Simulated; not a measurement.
**Charge state +1 of Cu_Sr in SrO (Fm-3m)**

Wanted: the geometry of Cu_Sr at charge +1 in SrO (Fm-3m), and the states that it brings. We take a cell of 54 host atoms with 1 Sr taken out and 1 Cu put in.

Main program and level: unnamed code; plane-wave PAW DFT, r2SCAN; relaxation and single points of a defect supercell at fixed charge in a uniform background.

**1. Set-up**

The cell holds 54 atoms: 26 Sr, 27 O and 1 Cu. Its edges and angles: a = 10.947 Å, b = 10.947 Å, c = 10.947 Å, α = 60.0°, β = 60.0°, γ = 60.0°. It derives from SrO (space group Fm-3m). Nearest the centre at fractional (0.500, 0.500, 0.500): Cu27 at 0.00 Å, O30 at 2.58 Å, O36 at 2.58 Å, O52 at 2.58 Å, O48 at 2.58 Å, O46 at 2.58 Å, O34 at 2.58 Å, Sr11 at 3.65 Å. The cell carries charge +1.

Known beforehand: the electronic dielectric constant, 3.86, and the static one, 21.43, computed on the host (DFPT, PBEsol, on the r2SCAN cell), and a cell off the functional's own equilibrium shifts the ionic part.

The cell's shortest repeat is 10.9 Å.

The run is spin-polarised, with the moment locked to 2 μB.

**2. Geometry, r2SCAN**

Each atom starts 0.05 Å or so off its site in a random direction: a symmetric start keeps its symmetry, and would miss off-centre moves and Jahn–Teller distortions. Forces are taken at one point at (¼, ¼, ¼). The cell holds 1 electron fewer than the neutral one, with a uniform background that keeps it neutral on the whole. The moment is locked at 2 μB to get this spin state; other moments, where tried, are runs of their own.

Contents of qp1_M2.relax/input.yaml:

```yaml
crystal:
  lattice:
    - [0.0, 7.74040792, 7.74040792]
    - [7.74040792, 0.0, 7.74040792]
    - [7.74040792, 7.74040792, 0.0]
  atoms:
    - { symbol: Sr, position: [0.16666667, 0.16666667, 0.16666667] }
    - { symbol: O, position: [0.0, 0.0, 0.0] }
    - { symbol: Sr, position: [0.16666667, 0.16666667, 0.5] }
    - { symbol: O, position: [0.0, 0.0, 0.33333333] }
    - { symbol: Sr, position: [0.16666667, 0.16666667, 0.83333333] }
    - { symbol: O, position: [0.0, 0.0, 0.66666667] }
    - { symbol: Sr, position: [0.16666667, 0.5, 0.16666667] }
    - { symbol: O, position: [0.0, 0.33333333, 0.0] }
    - { symbol: Sr, position: [0.16666667, 0.5, 0.5] }
    - { symbol: O, position: [0.0, 0.33333333, 0.33333333] }
    - { symbol: Sr, position: [0.16666667, 0.5, 0.83333333] }
    - { symbol: O, position: [0.0, 0.33333333, 0.66666667] }
    - { symbol: Sr, position: [0.16666667, 0.83333333, 0.16666667] }
    - { symbol: O, position: [0.0, 0.66666667, 0.0] }
    - { symbol: Sr, position: [0.16666667, 0.83333333, 0.5] }
    - { symbol: O, position: [0.0, 0.66666667, 0.33333333] }
    - { symbol: Sr, position: [0.16666667, 0.83333333, 0.83333333] }
    - { symbol: O, position: [0.0, 0.66666667, 0.66666667] }
    - { symbol: Sr, position: [0.5, 0.16666667, 0.16666667] }
    - { symbol: O, position: [0.33333333, 0.0, 0.0] }
    - { symbol: Sr, position: [0.5, 0.16666667, 0.5] }
    - { symbol: O, position: [0.33333333, 0.0, 0.33333333] }
    - { symbol: Sr, position: [0.5, 0.16666667, 0.83333333] }
    - { symbol: O, position: [0.33333333, 0.0, 0.66666667] }
    - { symbol: Sr, position: [0.5, 0.5, 0.16666667] }
    - { symbol: O, position: [0.33333333, 0.33333333, 0.0] }
    - { symbol: Cu, position: [0.5, 0.5, 0.5], spin: 2.0 }
    - { symbol: O, position: [0.33333333, 0.33333333, 0.33333333] }
    - { symbol: Sr, position: [0.5, 0.5, 0.83333333] }
    - { symbol: O, position: [0.33333333, 0.33333333, 0.66666667] }
    - { symbol: Sr, position: [0.5, 0.83333333, 0.16666667] }
    - { symbol: O, position: [0.33333333, 0.66666667, 0.0] }
    - { symbol: Sr, position: [0.5, 0.83333333, 0.5] }
    - { symbol: O, position: [0.33333333, 0.66666667, 0.33333333] }
    - { symbol: Sr, position: [0.5, 0.83333333, 0.83333333] }
    - { symbol: O, position: [0.33333333, 0.66666667, 0.66666667] }
    - { symbol: Sr, position: [0.83333333, 0.16666667, 0.16666667] }
    - { symbol: O, position: [0.66666667, 0.0, 0.0] }
    - { symbol: Sr, position: [0.83333333, 0.16666667, 0.5] }
    - { symbol: O, position: [0.66666667, 0.0, 0.33333333] }
    - { symbol: Sr, position: [0.83333333, 0.16666667, 0.83333333] }
    - { symbol: O, position: [0.66666667, 0.0, 0.66666667] }
    - { symbol: Sr, position: [0.83333333, 0.5, 0.16666667] }
    - { symbol: O, position: [0.66666667, 0.33333333, 0.0] }
    - { symbol: Sr, position: [0.83333333, 0.5, 0.5] }
    - { symbol: O, position: [0.66666667, 0.33333333, 0.33333333] }
    - { symbol: Sr, position: [0.83333333, 0.5, 0.83333333] }
    - { symbol: O, position: [0.66666667, 0.33333333, 0.66666667] }
    - { symbol: Sr, position: [0.83333333, 0.83333333, 0.16666667] }
    - { symbol: O, position: [0.66666667, 0.66666667, 0.0] }
    - { symbol: Sr, position: [0.83333333, 0.83333333, 0.5] }
    - { symbol: O, position: [0.66666667, 0.66666667, 0.33333333] }
    - { symbol: Sr, position: [0.83333333, 0.83333333, 0.83333333] }
    - { symbol: O, position: [0.66666667, 0.66666667, 0.66666667] }
  host:
    repeats: [3, 3, 3]
    atoms:
      - { symbol: Sr, position: [0.5, 0.5, 0.5] }
      - { symbol: O, position: [0.0, 0.0, 0.0] }
total_charge: 1
basis:
  ecutwfc: 500
  xc_grid: 2
hamiltonian:
  xc: r2scan
  pseudopotentials: { kind: paw, paw: { folder: soft_1 } }
kpoints:
  mp_grid: { grid: [1, 1, 1], shift: [0.25, 0.25, 0.25] }
magnetization:
  spin_polarized: true
  initial_magnetization: 2
  spin_locking: { lock_magnetization: hard }
scf:
  occupations: { method: fixed }
  max_iter: 60
output:
  forces: true
  charged_corrections:
    epsilon: 3.86
    static_epsilon: 21.43
    defect_position: [0.5, 0.5, 0.5]
relax:
  f_tol: 0.02
  max_steps: 80
  random_displacement: { amplitude: 0.05, seed: 859 }
checkpoint:
  write: "../qp1_M2.relax.run"
  compress: false
  write_wavefunctions: true
  write_every: 100000
```

Command:

```
> dft run input.yaml --threads 4 --pin off --max-ram 15073MiB --backend cpu --events-out ev --progress --plain --runs-dir out
```

Numbers of over 12 decimals in the logs are rounded to 6 here.

Log:

```text
[... repeated set-up lines and file paths are left out, and long positions are rounded to six places ...]
Warning: This run holds its total moment fixed (magnetization.spin_locking.lock_magnetization: hard) and mixes its density by anderson or broyden (scf.mixing.algorithm, typed or taken by auto). [...]
Engine: dft, aarch64-unknown-linux-gnu
Pseudopotentials: kind: paw
Pseudopotential: Sr, paw, valence charge 10, recommended cutoff 500 eV (meta_gga), soft_1/Sr.paw
Pseudopotential: O, paw, valence charge 6, recommended cutoff 500 eV (meta_gga), soft_1/O.paw
Pseudopotential: Cu, paw, valence charge 19, recommended cutoff 500 eV (meta_gga), soft_1/Cu.paw
Functional definition: r2SCAN
  parameter k0 = 0.174
  parameter k1 = 0.065
  parameter a1 = 4.9479
  exchange = r2scan_x(k0 = k0, k1 = k1, a1 = a1)
  correlation = r2scan_c
Crystal: 54 atoms, lattice volume = 927.516 Å³
Basis set: ecut = 500 eV, 23505 PW (Γ), exchange–correlation on 160×160×160 points (8 copies of the dense FFT grid, shifted against one another)
Bands: 275, of which v1, the nominal top of the filled ones, is band 220 counted from 1 (219 counted from 0)
Symmetry: 1 space group operations
k-points: 1
Non-local potential: Sr, projectors of the file, l = 0: 3, l = 1: 2, l = 2: 2
Non-local potential: O, projectors of the file, l = 0: 2, l = 1: 2, l = 2: 1
Non-local potential: Cu, projectors of the file, l = 0: 3, l = 1: 2, l = 2: 3, l = 3: 1
PAW form: soft (Blöchl's): semilocal exchange-correlation on the pseudo side does not see the compensation charge
PAW frozen core: Sr, regenerated for the run's functional (the file was generated under x = pbe(κ = 0.804, μ = 0.219515), c = pbe(β = 0.066725))
PAW frozen core: O, regenerated for the run's functional (the file was generated under x = pbe(κ = 0.804, μ = 0.219515), c = pbe(β = 0.066725))
PAW frozen core: Cu, regenerated for the run's functional (the file was generated under x = pbe(κ = 0.804, μ = 0.219515), c = pbe(β = 0.066725))
PAW one-centre angular grid: Sr, 302 points (default); XC on 160 Gauss nodes
PAW one-centre angular grid: O, 302 points (default); XC on 160 Gauss nodes
PAW one-centre angular grid: Cu, 590 points (default); XC on 160 Gauss nodes
Initial density: superposition of atomic densities (chi_scale 0.1, normalization cell, long waves kept (reshape's long-wave potential 0.31 eV rms))
Starting moments: Σ|m| = 2 μB on 1 of 54 sites
Initial wavefunctions: pseudopotential atomic-orbital guess
Functional: x = r2scan, c = r2scan; τ floored in thin density (d = 2e-4 eV/Å³)
SCF iter   1: F=—  HF=-114549.919912 eV  |F-HF|=—  |Δ(HF+E_count)|=         —  Δρ=2.00e-1 (↑2.00e-1 ↓1.35e-1)  dr2=1.26e3  dr2_τ=1.63e0  dr2_m=9.44e0  M=2.000 μB ∫|m|=2.042 μB  β_m=1.20  ethr=3.10e-3  ⟨swp⟩=11.5  Hψ=3231  notcnv=0  defer=100
preconditioner: auto → Resta (q_TF=auto, 2.409 Å⁻¹)  ε∞=3.3  [insulator: Δε(μ)=0.051 eV  Ē_g=15.694 eV  n_scr=228 (ndim 8)  ℏωp=23.8 eV  f_vac=0.000  ε∞_Penn≈3.3]
spin=Collinear: Resta preconditioning applied to the charge; magnetization (m = ρ↑ − ρ↓) channel mixes plain (no charge-response kernel on spin).
SCF iter   2: F=—  HF=-114590.020031 eV  |F-HF|=—  |Δ(HF+E_count)|=    4.01e1  Δρ=8.97e-2 (↑8.97e-2 ↓8.10e-2)  dr2=2.04e2  dr2_τ=1.94e0  dr2_m=6.24e-1  M=2.000 μB ∫|m|=2.424 μB  β_m=1.20  ethr=3.10e-3  ⟨swp⟩=9.0  Hψ=4125  notcnv=0  defer=105  κ⁻¹=1.0e0(r=1)
SCF iter   3: F=—  HF=-114527.360602 eV  |F-HF|=—  |Δ(HF+E_count)|=    6.27e1  Δρ=5.66e-2 (↑5.66e-2 ↓5.51e-2)  dr2=8.36e1  dr2_τ=1.75e-1  dr2_m=3.29e-1  M=2.000 μB ∫|m|=2.282 μB  β_m=1.20  ethr=3.10e-3  ⟨swp⟩=4.5  Hψ=1695  notcnv=0  defer=107  κ⁻¹=5.8e-3(r=2)
SCF iter   4: F=—  HF=-114511.818868 eV  |F-HF|=—  |Δ(HF+E_count)|=    1.55e1  Δρ=3.82e-2 (↑3.82e-2 ↓3.71e-2)  dr2=4.10e1  dr2_τ=8.76e-2  dr2_m=2.10e-1  M=2.000 μB ∫|m|=2.335 μB  β_m=1.20  ethr=3.10e-3  ⟨swp⟩=4.0  Hψ=1440  notcnv=0  defer=106  κ⁻¹=1.7e-3(r=3)
SCF iter   5: F=—  HF=-114506.673031 eV  |F-HF|=—  |Δ(HF+E_count)|=    5.15e0  Δρ=2.25e-2 (↑1.27e-2 ↓2.25e-2)  dr2=5.05e0  dr2_τ=9.47e-2  dr2_m=1.90e0  M=2.000 μB ∫|m|=2.679 μB  β_m=1.20  ethr=3.10e-3  ⟨swp⟩=4.5  Hψ=1209  notcnv=0  defer=106  κ⁻¹=1.7e-3(r=4)
SCF iter   6: F=—  HF=-114507.523755 eV  |F-HF|=—  |Δ(HF+E_count)|=   8.51e-1  Δρ=1.67e-2 (↑6.62e-3 ↓1.67e-2)  dr2=4.10e0  dr2_τ=3.43e-2  dr2_m=5.53e-1  M=2.000 μB ∫|m|=2.625 μB  β_m=1.20  ethr=1.15e-3  ⟨swp⟩=3.0  Hψ=1043  notcnv=0  defer=106  κ⁻¹=1.4e-4(r=5)
SCF iter   7: F=—  HF=-114506.766344 eV  |F-HF|=—  |Δ(HF+E_count)|=   7.57e-1  Δρ=3.55e-2 (↑6.84e-3 ↓3.55e-2)  dr2=9.13e0  dr2_τ=5.53e-2  dr2_m=3.55e0  M=2.000 μB ∫|m|=2.443 μB  β_m=1.20  ethr=9.32e-4  ⟨swp⟩=4.0  Hψ=974  notcnv=0  defer=106  κ⁻¹=4.9e-5(r=6)
SCF iter   8: F=—  HF=-114507.219050 eV  |F-HF|=—  |Δ(HF+E_count)|=   4.53e-1  Δρ=8.86e-3 (↑4.95e-3 ↓8.86e-3)  dr2=1.80e0  dr2_τ=5.49e-3  dr2_m=5.09e-2  M=2.000 μB ∫|m|=2.543 μB  β_m=1.20  ethr=9.32e-4  ⟨swp⟩=2.5  Hψ=1033  notcnv=0  defer=106  κ⁻¹=3.6e-5(r=7)
SCF iter   9: F=—  HF=-114507.174643 eV  |F-HF|=—  |Δ(HF+E_count)|=   4.44e-2  Δρ=3.08e-3 (↑2.70e-3 ↓3.08e-3)  dr2=3.74e-1  dr2_τ=1.62e-3  dr2_m=8.78e-3  M=2.000 μB ∫|m|=2.516 μB  β_m=1.20  ethr=4.08e-4  ⟨swp⟩=3.5  Hψ=1040  notcnv=0  defer=106  κ⁻¹=8.3e-6(r=8)
SCF iter  10: F=—  HF=-114507.193446 eV  |F-HF|=—  |Δ(HF+E_count)|=   1.88e-2  Δρ=4.32e-3 (↑2.15e-3 ↓4.32e-3)  dr2=3.83e-1  dr2_τ=6.58e-4  dr2_m=1.34e-2  M=2.000 μB ∫|m|=2.531 μB  β_m=1.20  ethr=8.49e-5  ⟨swp⟩=2.5  Hψ=623  notcnv=0  defer=106  κ⁻¹=1.7e-4(r=8)
SCF iter  11: F=—  HF=-114507.211954 eV  |F-HF|=—  |Δ(HF+E_count)|=   1.85e-2  Δρ=5.43e-3 (↑1.04e-3 ↓5.43e-3)  dr2=3.26e-1  dr2_τ=7.63e-4  dr2_m=4.84e-2  M=2.000 μB ∫|m|=2.542 μB  β_m=1.20  ethr=8.49e-5  ⟨swp⟩=3.5  Hψ=763  notcnv=0  defer=106  κ⁻¹=5.2e-5(r=8)
SCF iter  12: F=—  HF=-114507.209028 eV  |F-HF|=—  |Δ(HF+E_count)|=   2.93e-3  Δρ=3.84e-3 (↑2.53e-4 ↓3.84e-3)  dr2=1.39e-1  dr2_τ=7.01e-4  dr2_m=3.13e-2  M=2.000 μB ∫|m|=2.501 μB  β_m=1.20  ethr=7.40e-5  ⟨swp⟩=4.0  Hψ=901  notcnv=0  defer=106  κ⁻¹=1.4e-5(r=8)
SCF iter  13: F=—  HF=-114507.203420 eV  |F-HF|=—  |Δ(HF+E_count)|=   5.61e-3  Δρ=2.33e-3 (↑2.79e-4 ↓2.33e-3)  dr2=5.91e-2  dr2_τ=4.67e-4  dr2_m=1.21e-2  M=2.000 μB ∫|m|=2.512 μB  β_m=1.20  ethr=3.16e-5  ⟨swp⟩=2.0  Hψ=674  notcnv=0  defer=106  κ⁻¹=1.4e-5(r=8)
SCF iter  14: F=—  HF=-114507.201276 eV  |F-HF|=—  |Δ(HF+E_count)|=   2.14e-3  Δρ=1.73e-3 (↑2.03e-4 ↓1.73e-3)  dr2=3.34e-2  dr2_τ=2.08e-4  dr2_m=5.87e-3  M=2.000 μB ∫|m|=2.513 μB  β_m=1.20  ethr=1.34e-5  ⟨swp⟩=3.5  Hψ=628  notcnv=0  defer=107  κ⁻¹=1.1e-5(r=8)
[...]
SCF iter   3: F=—  HF=-114508.657608 eV  |F-HF|=—  |Δ(HF+E_count)|=   4.03e-5  Δρ=8.98e-5 (↑7.57e-5 ↓8.98e-5)  dr2=1.29e-4  dr2_τ=2.04e-6  dr2_m=1.00e-5  M=2.000 μB ∫|m|=2.246 μB  β_m=1.20  ethr=5.55e-8  ⟨swp⟩=2.0  Hψ=745  notcnv=0  defer=105  κ⁻¹=6.5e-2(r=2)
SCF iter   4: F=—  HF=-114508.657581 eV  |F-HF|=—  |Δ(HF+E_count)|=   2.75e-5  Δρ=5.51e-5 (↑5.22e-5 ↓5.51e-5)  dr2=6.11e-5  dr2_τ=9.84e-7  dr2_m=1.34e-6  M=2.000 μB ∫|m|=2.246 μB  β_m=1.20  ethr=2.93e-8  ⟨swp⟩=2.0  Hψ=602  notcnv=0  defer=101  κ⁻¹=8.5e-3(r=3)
SCF iter   5: F=—  HF=-114508.659314 eV  |F-HF|=—  |Δ(HF+E_count)|=   1.73e-3  Δρ=1.36e-5 (↑1.09e-5 ↓1.36e-5)  dr2=4.71e-6  dr2_τ=5.67e-8  dr2_m=1.16e-7  M=2.000 μB ∫|m|=2.246 μB  β_m=1.20  ethr=1.39e-8  ⟨swp⟩=2.0  Hψ=887  notcnv=0  defer=94  κ⁻¹=3.6e-4(r=4)
SCF iter   6: F=—  HF=-114508.659314 eV  |F-HF|=—  |Δ(HF+E_count)|=   5.53e-7  Δρ=7.31e-6 (↑7.31e-6 ↓7.19e-6)  dr2=1.85e-6  dr2_τ=1.92e-8  dr2_m=7.17e-9  M=2.000 μB ∫|m|=2.246 μB  β_m=1.20  ethr=1.07e-9  ⟨swp⟩=1.5  Hψ=461  notcnv=0  defer=94  κ⁻¹=2.4e-4(r=5)
SCF iter   7: F=—  HF=-114508.659315 eV  |F-HF|=—  |Δ(HF+E_count)|=   3.09e-7  Δρ=2.63e-6 (↑2.52e-6 ↓2.63e-6)  dr2=1.22e-7  dr2_τ=3.85e-9  dr2_m=4.25e-9  M=2.000 μB ∫|m|=2.246 μB  β_m=1.20  ethr=4.21e-10  ⟨swp⟩=2.0  Hψ=830  notcnv=0  defer=94  κ⁻¹=4.2e-5(r=6)
SCF iter   8: F=-114508.659315 eV  HF=-114508.659315 eV  |F-HF|=2.73e-8  |Δ(HF+E_count)|=   5.48e-8  Δρ=1.82e-6 (↑1.70e-6 ↓1.82e-6)  dr2=4.77e-8  dr2_τ=1.17e-9  dr2_m=6.95e-10  M=2.000 μB ∫|m|=2.246 μB  ethr=2.27e-11  ⟨swp⟩=3.5  Hψ=1443  notcnv=0
SCF 13 converged in 8 iterations: F = -114508.659315 eV  dr2 = 4.77e-8
relax step  13: F+E_penalty+E_count = -114508.65931475 eV  Δ(F+E_penalty+E_count) = -3.566e-4 eV  max|allowed force component| = 6.564e-3 eV/Å  Δτ_max = 0.0057 Å  (8 SCF iters, accepted)
NSCF: frozen V_eff on 1 k-points
the band table was solved once a step of the walk had ended and its energy, with any forces and stress, was formed, with the checks that follow a solve (2895 applications of the Hamiltonian). They found nothing against the state; [...]
iter 1 solved again at ethr=1.09e-11 eV; its pass at ethr=3.10e-3 eV (dr2=4.81e-8 eV) is discarded
SCF iter   1: F=—  HF=-114508.659315 eV  |F-HF|=—  |Δ(HF+E_count)|=         —  Δρ=1.82e-6 (↑1.70e-6 ↓1.82e-6)  dr2=4.79e-8  dr2_τ=1.17e-9  dr2_m=6.92e-10  M=2.000 μB ∫|m|=2.246 μB  β_m=1.20  ethr=1.09e-11  ⟨swp⟩=1.0  Hψ=1532  notcnv=0
SCF iter   2: F=-114508.659315 eV  HF=-114508.659315 eV  |F-HF|=1.76e-8  |Δ(HF+E_count)|=   1.41e-8  Δρ=1.27e-6 (↑1.27e-6 ↓1.26e-6)  dr2=2.66e-8  dr2_τ=6.18e-10  dr2_m=4.39e-11  M=2.000 μB ∫|m|=2.246 μB  ethr=1.09e-11  ⟨swp⟩=2.5  Hψ=1003  notcnv=0
SCF 14 converged in 2 iterations: F = -114508.659315 eV  dr2 = 2.66e-8
NSCF: frozen V_eff on 1 k-points
the band table was solved once a step of the walk had ended and its energy, with any forces and stress, was formed, with the checks that follow a solve (1947 applications of the Hamiltonian). They found nothing against the state; [...]
SCF converged after 2 iterations
Stability not checked: this state was not tested for a lower state beside it, because the mixer in use, unlike msr1, does not test its closes by its own steps (another_mixer; see scf.mixing.algorithm and scf.lower_state_search)
Magnetization: 2.0000 μB (221.0000 up, 219.0000 down)
Absolute magnetization: 2.2449 μB (∫|ρ↑−ρ↓|, with the PAW one-centre terms)
Spin contamination: 0.0091 ħ² per cell (⟨S²⟩ above its minimum at these occupations)
Per-site moments (μB) at R_I (Å): [(-2.6595301127793096e-5, 1.062306), (0.017785, 1.033734), (-2.8604203161214596e-5, 1.062407), [... 51 left out ...]
Free energy (F): -114508.659315 eV
Harris-Foulkes:  -114508.659315 eV  (|F-HF|=1.76e-8)
Internal energy: -114508.659315 eV  (E = F + TS)
E sigma→0 (E₀):  -114508.659315 eV
Fermi energy:    7.379945 (↑ 7.361699, ↓ 7.379945) eV
--- Per-component energies (eV) ---
  E_band       = -2469.419517
  E_kinetic    = 10940.782101
  E_local      = -30728.483411  (includes V_loc(G=0)·N_el)
  E_nonlocal   = 8323.475425
  E_hartree    = 9502.724468
  E_xc         = -6309.126399
  E_vxc        = -7344.277488  (∫ρ·V_xc dr)
  E_paw        = -76763.540529  (= ΣΔE_a)
  E_vpaw       = -3089.444292  (= ΣTr[D̂ρ^β])
  E_aug_tail   = 0.007641  (compensation charges beyond the density's cutoff)
  E_vtau       = 423.076564  (kinetic-family band-sum trace: ∫τ·v_τ [+ j·A + Jᵃ·Aᵃ] dr)
  E_ewald      = -29469.538152
  E_core_change = -4.960458  (= ΣΔE_core)
  E_smearing   = -0.000000  (= −TS)
  E_closure    = 0.000000  (closes the sum)
  E_deformation_potential = 18.283405  (in the stress; not in F)
  Σ components = -114508.659315   (vs F -114508.659315, Δ=0.00e0)
--- Forces (eV/Å), atoms counted from 1 ---
  atom   1  Sr    -0.00056695    -0.00031981     0.00017088
  atom   2  O      0.00046000    -0.00022001     0.00032251
  [... 6 atoms left out ...]
  atom   9  Sr     0.00072992     0.00104043     0.00013004
  [... 1 atom left out ...]
  atom  11  Sr    -0.00142448    -0.00052903     0.00021478
  [... 3 atoms left out ...]
  atom  15  Sr     0.00035777    -0.00004342    -0.00003975
  [... 11 atoms left out ...]
  atom  27  Cu    -0.00409890     0.00399325     0.00042679
  [... 2 atoms left out ...]
  atom  30  O      0.00536994    -0.00523686    -0.00254375
  [... 3 atoms left out ...]
  atom  34  O     -0.00334945    -0.00504739    -0.00014667
  [... 1 atom left out ...]
  atom  36  O      0.00606386     0.00289220     0.00036008
  [... 9 atoms left out ...]
  atom  46  O     -0.00331055     0.00650703    -0.00300741
  [... 1 atom left out ...]
  atom  48  O     -0.00617778     0.00256127    -0.00120015
  [... 3 atoms left out ...]
  atom  52  O      0.00409393    -0.00297851     0.00215896
  [... 2 atoms left out ...]
  max |Σ_I F_I| component: 6.82e-3 eV/Å
--- Charged-cell corrections in eV (Makov–Payne, q = +1.000 e, ε = 21.430) ---
  F (periodic)     = -114508.659315  (uncorrected; the corrections below are reported, never added to it)
  E_corr1          = +0.099502  (monopole, q²α_M/2εL)
  F Makov-Payne    = -114508.559813  (F + E_corr1; no measured alignment; for a localised charge, not one spread in a band: unchecked)
  no potential alignment in this run, which stands beside a crystal: run the host's input off dft write-host-input, and read the two finished runs by dft place-levels (neither reads a slab, a wire or a sheet, whose cell leaves a vacuum)
--- Band table (eV) ---
  k-point 0 ↑: bands = ["-110.0308", "-65.9242", "-65.7850", "-65.6901", [... 267 left out ...] "15.4065", "15.4343", "15.5497", "15.6159"]
  k-point 0 ↓: bands = ["-108.4636", "-64.3380", "-64.3286", "-64.1837", [... 267 left out ...] "15.4279", "15.4566", "15.5605", "15.6273"]
--- Relaxed structure (13 steps of the walk, 13 accepted, 0 SCFs on fresh bases) ---
  F+E_penalty+E_count = -114508.65931475 eV   max|allowed force component| = 6.564e-3 eV/Å
  atoms:
    - { symbol: Sr, position: [0.165806, 0.168612, 0.166308] }
    - { symbol: O, position: [0.009731, -0.010033, 0.000427] }
    [... 6 atoms left out ...]
    - { symbol: Sr, position: [0.164777, 0.501493, 0.501450] }
    [... 1 atom left out ...]
    - { symbol: Sr, position: [0.164734, 0.501490, 0.832838] }
    [... 3 atoms left out ...]
    - { symbol: Sr, position: [0.159110, 0.840608, 0.500424] }
    [... 11 atoms left out ...]
    - { symbol: Cu, position: [0.456746, 0.542985, 0.500413] }
    [... 2 atoms left out ...]
    - { symbol: O, position: [0.364409, 0.379129, 0.628337] }
    [... 3 atoms left out ...]
    - { symbol: O, position: [0.345165, 0.654630, 0.354098] }
    [... 1 atom left out ...]
    - { symbol: O, position: [0.345114, 0.654515, 0.646756] }
    [... 9 atoms left out ...]
    - { symbol: O, position: [0.680339, 0.319328, 0.319191] }
    [... 1 atom left out ...]
    - { symbol: O, position: [0.680447, 0.319426, 0.681600] }
    [... 3 atoms left out ...]
    - { symbol: O, position: [0.620529, 0.635394, 0.372481] }
    [... 2 atoms left out ...]
```

It took 11 min on 4 threads of Arm Neoverse V1, shared host; peak memory 3.9 GiB; 42 min of CPU time.

Relaxation path:

```csv
step,energy less that of the first step (eV),largest force component (eV/Å)
1,0.0000,0.8192
2,-0.0029,1.2105
3,-0.9418,0.3762
4,-1.0861,0.1945
5,-1.1285,0.1260
6,-1.1419,0.1452
7,-1.1821,0.2289
8,-1.2026,0.2725
9,-1.3060,0.3241
10,-1.3643,0.3406
11,-1.4397,0.1670
12,-1.4565,0.0278
13,-1.4569,0.0066
```

The atoms that moved most (Å, from the sites as typed, ahead of the random displacement, the mean shift of all atoms taken out):

```csv
atom,dx,dy,dz,length
O30,0.055,-0.057,0.597,0.602
O52,0.058,-0.055,-0.597,0.602
Cu27,0.333,-0.333,0.000,0.471
O36,-0.251,-0.064,-0.001,0.259
O34,0.064,0.251,0.001,0.259
O46,-0.221,-0.005,0.000,0.221
O48,0.005,0.221,0.001,0.221
O2,-0.078,0.077,0.000,0.110
```

The largest force component ends at 0.0066 eV/Å, within the tolerance of 0.02 eV/Å. The energy fell by 1.46 eV, counted from the randomly displaced start.

Neighbours of Cu27 at the end:

```csv
atom,distance (Å)
O36,2.014
O34,2.014
O52,2.021
O30,2.021
O46,3.151
O48,3.151
Sr15,3.258
Sr9,3.440
Sr31,3.440
Sr33,3.440
Sr11,3.440
```

[end of part 1 of 2]

[Logs are printed without paths, hosts, clocks, repeated set-up lines and the standing remarks that a program may print on its own settings, such as how far it seeks lower states.]

[Hosts, paths, dates, database ids (printed as entryN), source tags and the programs' standing remarks are cut or masked in the printed files.]

[A defect's name tells the site on which it was built; relaxed atoms can leave that site.]

[For some hosts the program warned that the k-mesh of the response run may be too coarse for force constants and the static dielectric constant; such warnings are not shown here.]
